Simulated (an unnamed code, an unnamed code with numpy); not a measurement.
# Carriers in ZnBr2, part 2 of 2

How do electrons and holes move in ZnBr2? Find the band edges, their curvature and the transport coefficients against doping.

unnamed code; DFT PBEsol, scalar-relativistic, plane waves, PAW; PAW set soft_1.

So far, gap on the ground-state mesh (eV): step 2 (a first look on a coarse mesh) 3.06; step 3 (relaxation, k-mesh 6×6×4) 3.22; step 4 (relaxation, k-mesh 8×8×4) 3.21; step 5 (tight relaxation) 3.20; step 9 (curvature at the band edges) 3.20.

## (10) Transport from the interpolated bands

Boltzmann transport with one relaxation time: doping only moves the chemical potential, and τ drops out of the Seebeck and Hall coefficients.

This step: DFT PBEsol, scalar-relativistic, plane waves, PAW; PAW set soft_1 (unnamed code with numpy post-processing).

Numbers from this step:

```
hole density-of-states mass at 300 K     : 7.28 m_e, all valleys
electron density-of-states mass at 300 K : 1.23 m_e, all valleys; rough where light
gap used                                 : 3.200 eV
```

Rigid bands, constant relaxation time; rows that the mesh does not resolve are left out. Transport, by row, the first 40 of 47 rows:

```tsv
T (K)	doping (cm^-3, + holes)	mu - E_VBM (eV)	S x (uV/K)	S y (uV/K)	S z (uV/K)	sigma/tau x (1/(Ω m s))	sigma/tau y (1/(Ω m s))	sigma/tau z (1/(Ω m s))	kappa_e/tau x (W/(m K s))	kappa_e/tau y (W/(m K s))	kappa_e/tau z (W/(m K s))	S² sigma/tau x (W/(m K² s))	S² sigma/tau y (W/(m K² s))	S² sigma/tau z (W/(m K² s))	R_H, B along z (cm³/C)	Lorenz number (1e-8 V²/K²)	conductivity mass (m_e)	minority/majority carriers	mean S with tau ~ 1/DOS (uV/K)
300	-1.00e21	3.465	-40.9	-41	-35.7	5.79e19	5.80e19	3.06e19	4.13e14	4.14e14	2.14e14	9.70e10	9.73e10	3.91e10	-0.00621	2.37	0.577	3.00e-59	-18.7
300	-3.00e20	3.322	-83.3	-83.3	-80.3	1.87e19	1.87e19	1.07e19	1.24e14	1.24e14	6.94e13	1.30e11	1.30e11	6.86e10	-0.0207	2.21	0.528	2.60e-56	-53
300	-3.00e19	3.204	-237.7	-237.7	-236.2	1.92e18	1.92e18	1.12e18	1.11e13	1.11e13	6.35e12	1.09e11	1.09e11	6.25e10	-0.205	1.92	0.511	2.50e-53	-190.7
300	-1.00e19	3.17	-328.2	-328.1	-326.7	6.41e17	6.42e17	3.74e17	3.63e12	3.64e12	2.08e12	6.90e10	6.91e10	4.00e10	-0.614	1.88	0.51	2.70e-52	-278
300	-3.00e18	3.137	-430.4	-430.3	-429	1.92e17	1.92e17	1.12e17	1.08e12	1.09e12	6.19e11	3.56e10	3.56e10	2.07e10	-2.04	1.87	0.51	3.30e-51	-378.9
300	-1.00e18	3.108	-524.7	-524.5	-523.2	6.40e16	6.42e16	3.74e16	3.59e11	3.61e11	2.06e11	1.76e10	1.76e10	1.02e10	-6.13	1.86	0.51	3.00e-50	-472.8
300	-1.00e17	3.049	-722.9	-722.7	-721.4	6.40e15	6.42e15	3.74e15	3.59e10	3.61e10	2.06e10	3.35e9	3.35e9	1.95e9	-61.3	1.86	0.51	3.00e-48	-670.8
300	1.00e17	0.2198	934.8	937.6	919.5	2.80e15	2.72e15	3.04e14	1.25e10	1.22e10	1.67e9	2.44e9	2.39e9	2.57e8	18.9	1.51	1.45	3.00e-48	907.2
300	1.00e18	0.1603	736.4	739.2	721.1	2.80e16	2.72e16	3.04e15	1.25e11	1.22e11	1.67e10	1.52e10	1.49e10	1.58e9	1.89	1.51	1.45	3.00e-50	708.8
300	3.00e18	0.1319	641.8	644.6	626.5	8.39e16	8.16e16	9.11e15	3.74e11	3.66e11	5.01e10	3.46e10	3.39e10	3.57e9	0.629	1.51	1.45	3.30e-51	614.2
300	1.00e19	0.1006	538.1	540.9	522.8	2.79e17	2.72e17	3.03e16	1.25e12	1.22e12	1.67e11	8.09e10	7.96e10	8.29e9	0.188	1.51	1.45	3.00e-52	510.7
300	3.00e19	0.0719	443.7	446.5	428.5	8.37e17	8.15e17	9.06e16	3.74e12	3.66e12	5.03e11	1.65e11	1.62e11	1.66e10	0.0624	1.51	1.46	3.30e-53	416.6
300	1.00e20	0.0396	340.8	343.6	325.8	2.77e18	2.70e18	2.97e17	1.25e13	1.22e13	1.70e12	3.22e11	3.19e11	3.16e10	0.0184	1.52	1.47	2.80e-54	314.7
300	3.00e20	0.0079	248.4	251.1	234.5	8.17e18	7.99e18	8.56e17	3.75e13	3.68e13	5.27e12	5.04e11	5.04e11	4.71e10	0.00587	1.56	1.49	2.80e-55	224.7
300	1.00e21	-0.0353	151	152.9	146.9	2.61e19	2.57e19	2.51e18	1.27e14	1.25e14	2.00e13	5.94e11	6.01e11	5.41e10	0.00163	1.67	1.56	1.60e-56	132.4
600	-1.00e21	3.455	-80.5	-80.6	-68.1	5.68e19	5.70e19	2.93e19	7.64e14	7.66e14	3.58e14	3.68e11	3.70e11	1.36e11	-0.00622	2.2	0.591	1.30e-29	-39.6
600	-3.00e20	3.302	-147.1	-147.2	-139.6	1.82e19	1.82e19	1.01e19	2.23e14	2.24e14	1.14e14	3.94e11	3.95e11	1.97e11	-0.0207	2.01	0.545	8.50e-28	-101.4
600	-1.00e20	3.215	-227.8	-227.8	-221.6	6.19e18	6.20e18	3.50e18	7.19e13	7.20e13	3.76e13	3.21e11	3.22e11	1.72e11	-0.062	1.9	0.532	1.40e-26	-177.8
600	-3.00e19	3.141	-326.1	-326.2	-320.5	1.87e18	1.87e18	1.06e18	2.12e13	2.12e13	1.12e13	1.99e11	1.99e11	1.09e11	-0.206	1.86	0.528	1.90e-25	-273.7
600	-1.00e19	3.081	-419.2	-419.2	-413.7	6.24e17	6.25e17	3.56e17	7.01e12	7.02e12	3.70e12	1.10e11	1.10e11	6.09e10	-0.618	1.84	0.527	1.90e-24	-365.9
600	-3.00e18	3.018	-522.4	-522.4	-516.9	1.87e17	1.88e17	1.07e17	2.10e12	2.10e12	1.11e12	5.11e10	5.12e10	2.86e10	-2.06	1.84	0.526	2.10e-23	-468.7
600	-1.00e18	2.96	-616.9	-616.9	-611.4	6.25e16	6.26e16	3.56e16	6.99e11	7.01e11	3.70e11	2.38e10	2.38e10	1.33e10	-6.18	1.84	0.526	1.90e-22	-563.2
600	-1.00e17	2.841	-815.2	-815.3	-809.8	6.25e15	6.26e15	3.56e15	6.99e10	7.00e10	3.69e10	4.15e9	4.16e9	2.34e9	-61.8	1.83	0.526	1.90e-20	-761.5
600	1.00e17	0.4937	1005	1006	1076	2.30e15	2.27e15	3.01e14	1.87e10	1.85e10	5.29e9	2.32e9	2.30e9	3.49e8	14.5	1.45	1.73	1.90e-20	976.2
600	1.00e18	0.3746	806.3	807.5	877.9	2.30e16	2.27e16	3.01e15	1.87e11	1.85e11	5.29e10	1.49e10	1.48e10	2.32e9	1.45	1.45	1.73	1.90e-22	777.8
600	3.00e18	0.3178	711.6	712.8	783.3	6.89e16	6.82e16	9.04e15	5.62e11	5.55e11	1.59e11	3.49e10	3.47e10	5.55e9	0.484	1.45	1.73	2.10e-23	683.2
600	1.00e19	0.2554	607.9	609.1	679.6	2.30e17	2.27e17	3.01e16	1.87e12	1.85e12	5.29e11	8.49e10	8.43e10	1.39e10	0.145	1.46	1.74	1.90e-24	579.4
600	3.00e19	0.1984	513.3	514.5	585.3	6.88e17	6.81e17	9.04e16	5.62e12	5.56e12	1.59e12	1.81e11	1.80e11	3.10e10	0.0483	1.46	1.74	2.10e-25	484.8
600	1.00e20	0.1352	409.7	410.9	482.9	2.29e18	2.26e18	3.01e17	1.88e13	1.86e13	5.28e12	3.84e11	3.82e11	7.03e10	0.0144	1.46	1.74	1.90e-26	381.3
600	3.00e20	0.0758	315.7	316.7	391.9	6.78e18	6.72e18	9.05e17	5.65e13	5.59e13	1.58e13	6.76e11	6.74e11	1.39e11	0.00467	1.48	1.76	2.00e-27	287.3
600	1.00e21	0.0044	214.1	214.9	300	2.18e19	2.16e19	3.06e18	1.91e14	1.89e14	5.20e13	9.98e11	9.99e11	2.75e11	0.00128	1.55	1.82	1.50e-28	185.4
900	-1.00e21	3.436	-115.2	-115.3	-95.1	5.52e19	5.53e19	2.72e19	1.04e15	1.04e15	4.33e14	7.33e11	7.36e11	2.46e11	-0.00625	2.03	0.614	1.50e-19	-62.4
900	-3.00e20	3.269	-194.3	-194.4	-179.9	1.76e19	1.76e19	9.37e18	3.10e14	3.11e14	1.40e14	6.64e11	6.66e11	3.03e11	-0.0208	1.9	0.569	4.30e-18	-139
900	-1.00e20	3.16	-280.5	-280.6	-267.8	5.97e18	5.98e18	3.24e18	1.02e14	1.02e14	4.69e13	4.69e11	4.71e11	2.33e11	-0.0622	1.84	0.556	5.20e-17	-223.4
900	-3.00e19	3.057	-381.1	-381.2	-369	1.80e18	1.80e18	9.86e17	3.04e13	3.04e13	1.41e13	2.62e11	2.62e11	1.34e11	-0.207	1.81	0.552	6.50e-16	-323
900	-1.00e19	2.97	-474.8	-474.9	-463	6.02e17	6.03e17	3.30e17	1.01e13	1.01e13	4.69e12	1.36e11	1.36e11	7.07e10	-0.622	1.8	0.551	6.10e-15	-416.5
900	-3.00e18	2.875	-578.3	-578.3	-566.5	1.81e17	1.81e17	9.91e16	3.03e12	3.03e12	1.41e12	6.04e10	6.05e10	3.18e10	-2.07	1.8	0.551	6.80e-14	-519.8
900	-1.00e18	2.79	-672.8	-672.9	-661.1	6.02e16	6.03e16	3.30e16	1.01e12	1.01e12	4.69e11	2.73e10	2.73e10	1.44e10	-6.22	1.8	0.55	6.10e-13	-614.3
900	-1.00e17	2.611	-871.2	-871.3	-859.4	6.02e15	6.03e15	3.31e15	1.01e11	1.01e11	4.69e10	4.57e9	4.58e9	2.44e9	-62.2	1.8	0.55	6.20e-11	-812.7
900	1.00e17	0.7877	1050	1050	1140	1.92e15	1.91e15	3.75e14	2.39e10	2.38e10	6.79e9	2.12e9	2.11e9	4.87e8	8.29	1.44	2.01	6.20e-11	1022
```

Mean of the diagonal. The Seebeck coefficient by p-type doping:

```tsv
p-type doping (cm^-3)	300 K (μV/K)	600 K (μV/K)	900 K (μV/K)
1.0e17	931	1029	1080
1.0e18	732	830	882
3.0e18	638	736	787
1.0e19	534	632	683
3.0e19	440	538	589
1.0e20	337	434	485
3.0e20	245	341	391
1.0e21	150	243	289
```

The density of states has structure finer than the step of the table below, so its rows give means over 0.2 eV, whole bins alone (the curve runs from -1.5 to 4.66 eV). Peaks (eV: height): -0.74: 6.44, -0.30: 6.08, 4.38: 3.19.

Density of states against energy, zero at the valence-band maximum; means over each step:

energy (eV), density of states (states/eV/cell) and a bar:
```
     -1.4       2.13 ############
     -1.2       1.74 #########
     -1.0       2.45 #############
     -0.8       4.80 ##########################
     -0.6       5.02 ###########################
     -0.4       5.53 ##############################
     -0.2       4.95 ###########################
      0.0       1.10 ######
      0.2       0.00 
      0.4       0.00 
      0.6       0.00 
      0.8       0.00 
      1.0       0.00 
      1.2       0.00 
      1.4       0.00 
      1.6       0.00 
      1.8       0.00 
      2.0       0.00 
      2.2       0.00 
      2.4       0.00 
      2.6       0.00 
      2.8       0.00 
      3.0       0.00 
      3.2       0.08 
      3.4       0.39 ##
      3.6       0.72 ####
      3.8       1.09 ######
      4.0       1.40 ########
      4.2       2.25 ############
      4.4       2.78 ###############
```

Settings: bands on 14×14×6 points, 1776 star functions (5 a point), sums on 70×70×33; no shift of the gap.

The thermal density-of-states mass of electrons, 1.2 mₑ, differs from 0.56 mₑ from the curvature and the valley count: further valleys within a few kT add their states.

## (11) Results

| Property | Result |
| --- | --- |
| gap | 3.200 eV, indirect |
| valence-band maximum | k = (0.12, 0.12, 0.31) |
| conduction-band minimum | Y2 |
| electron masses (mₑ) | 0.352, 0.559, 0.868 |
| hole masses (mₑ) | 0.379, 3.4, 6.33 |
| hole valleys | 2 |
| Seebeck coefficient at 300 K, n-type 1e19 cm⁻³ (x, y, z) | -328, -328, -327 µV/K |
| Seebeck coefficient at 300 K, p-type 1e19 cm⁻³ (x, y, z) | 538, 541, 523 µV/K |

**Reading.** ZnBr2 has an indirect gap of 3.20 eV at this level, from k = (0.12, 0.12, 0.31) to Y2, with conductivity masses of 0.52 mₑ (from the curvature) for electrons and 0.97 mₑ for holes. The conduction valley is anisotropic: its heaviest mass is 2.5 times its lightest. A second conduction valley lies only 0.000 eV higher, about kT at 300 K or less and within the error of the functional, so it shares the electrons and the place of the minimum is not settled. Between 1e17 and 1e18 cm⁻³ the Seebeck coefficient of holes falls by 198 µV/K, the (k/e) ln 10 = 198 µV/K a decade of a non-degenerate gas. At 300 K and 1e18 cm⁻³ the holes give a Lorenz number of 1.51e-8 V²/K², against 1.86e-8 for one parabolic band: bands that are flat along one direction or narrow against kT pull it down (1.49e-8 in two dimensions). Holes in wide-gap halides tend to trap themselves and hop, and such crystals are hard to dope, so the p-type rows are formal. Semilocal functionals usually give gaps that are too small, and light masses that are too light along with them. Spin–orbit coupling is left out, which can shift and split bands of the heavier elements. The PAW files were made for PBE, whichever functional acts on the valence electrons.

Wall times in the study that this comes from, which may hold more runs than are used here (unnamed code, PBEsol, ZnBr2, 3 atoms, cutoff 420 eV), all on 4 threads of Arm Neoverse V1, shared host:

| run | k-mesh | dense mesh | runs | wall time |
| --- | --- | --- | --- | --- |
| SCF | 6×6×4 | – | 1 | 2 s |
| cell relaxation | 6×6×4 | – | 1 | 24 s |
| cell relaxation | 8×8×4 | – | 2 | 4.6 to 11 s each |
| SCF, dense-mesh levels and bands, from a saved state | 8×8×4 | 14×14×6 | 1 | 6.4 s |
| SCF and states at listed k-points, from a saved state | 8×8×4 | – | 3 | 2.3 to 5.3 s each |

Each time is that of one step. Some steps read the files of earlier runs, which need not all be listed here.

[Launcher and loader lines and one remark on files are left out of these logs.]

[Logs are printed without paths, hosts, clocks, repeated set-up lines and the standing remarks that a program may print on its own settings, such as how far it seeks lower states.]

[Hosts, paths, dates, database ids (printed as entryN), source tags and the programs' standing remarks are cut or masked in the printed files.]
